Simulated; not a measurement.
Consider EuFe2As2, space group I4/mmm.

```cif
data_structure
_symmetry_space_group_name_H-M 'P 1'
_symmetry_Int_Tables_number 1
_cell_length_a 6.6619
_cell_length_b 6.6619
_cell_length_c 6.6619
_cell_angle_alpha 145.904
_cell_angle_beta 145.904
_cell_angle_gamma 48.989
_cell_volume 92.50
loop_
_atom_site_label
_atom_site_type_symbol
_atom_site_fract_x
_atom_site_fract_y
_atom_site_fract_z
_atom_site_occupancy
Eu1 Eu 0.00000 0.00000 0.00000 1
Fe2 Fe 0.25000 0.75000 0.50000 1
Fe3 Fe 0.75000 0.25000 0.50000 1
As4 As 0.36250 0.36250 0.00000 1
As5 As 0.63750 0.63750 0.00000 1
```

Level of theory: LDA with U = 6 eV on Eu f; plane-wave spin-polarised DFT, collinear, default PAW files, self-consistent single point. Run with cutoff 420 eV, 16×16×16 k-mesh, Fermi-Dirac occupations, smearing width 0.05 eV, initial order ferro +++, supercell matrix ([1, 0, 0], [0, 1, 0], [0, 0, 1]), start orbitals atoms, PAW set soft 2, starting moments 7 2.8 2.8 0 0 μB. The run is spin-polarised. Functional: LDA with U = 6 eV on Eu f. This is not the lowest state: the start «ferri ++−» had converged 2.7 meV an atom lower before its run was cut in a later stage, so the results are those of an excited state. The cell is a database entry; whether it is the phase that this substance takes at low temperature was not checked, so the results belong to this structure alone. The 4f shell is half filled, so it carries no orbital moment to first order.

Q: Predict the site moment.

By Hund's rule a half-filled 4f shell holds seven parallel spins, so Eu carries about 7 μB. The site moments add up to 7.86 μB, near the cell's 8.05 μB; the rest lies between the atoms. Symmetry leaves 3 kinds of site among the 5 atoms, and equivalent atoms carry values of equal size. Of the site moment by atom, the largest in size is 6.93 μB, on Eu1.

Site moment by atom:

```tsv
atom	site moment (μB)
Eu1	6.93
Fe2	0.50
Fe3	0.50
As4	-0.03
As5	-0.03
```

The run (SCF, LDA+U, spin-polarised, EuFe2As2, 5 atoms, k-mesh 16×16×16, cutoff 420 eV) took 3.5 min on 4 threads of Intel Xeon Platinum 8488C (Sapphire Rapids), shared host.

[Logs and program files are shortened in this print: banners, set-up blocks, solver, clock and traceback lines can be left out without a mark of their own.]

[Logs are printed without paths, hosts, clocks, repeated set-up lines and the standing remarks that a program may print on its own settings, such as how far it seeks lower states.]

[Hosts, paths, dates, database ids (printed as entryN), source tags and the programs' standing remarks are cut or masked in the printed files.]

[Where a cell is said to come from a database of computed structures, the database is the Materials Project.]
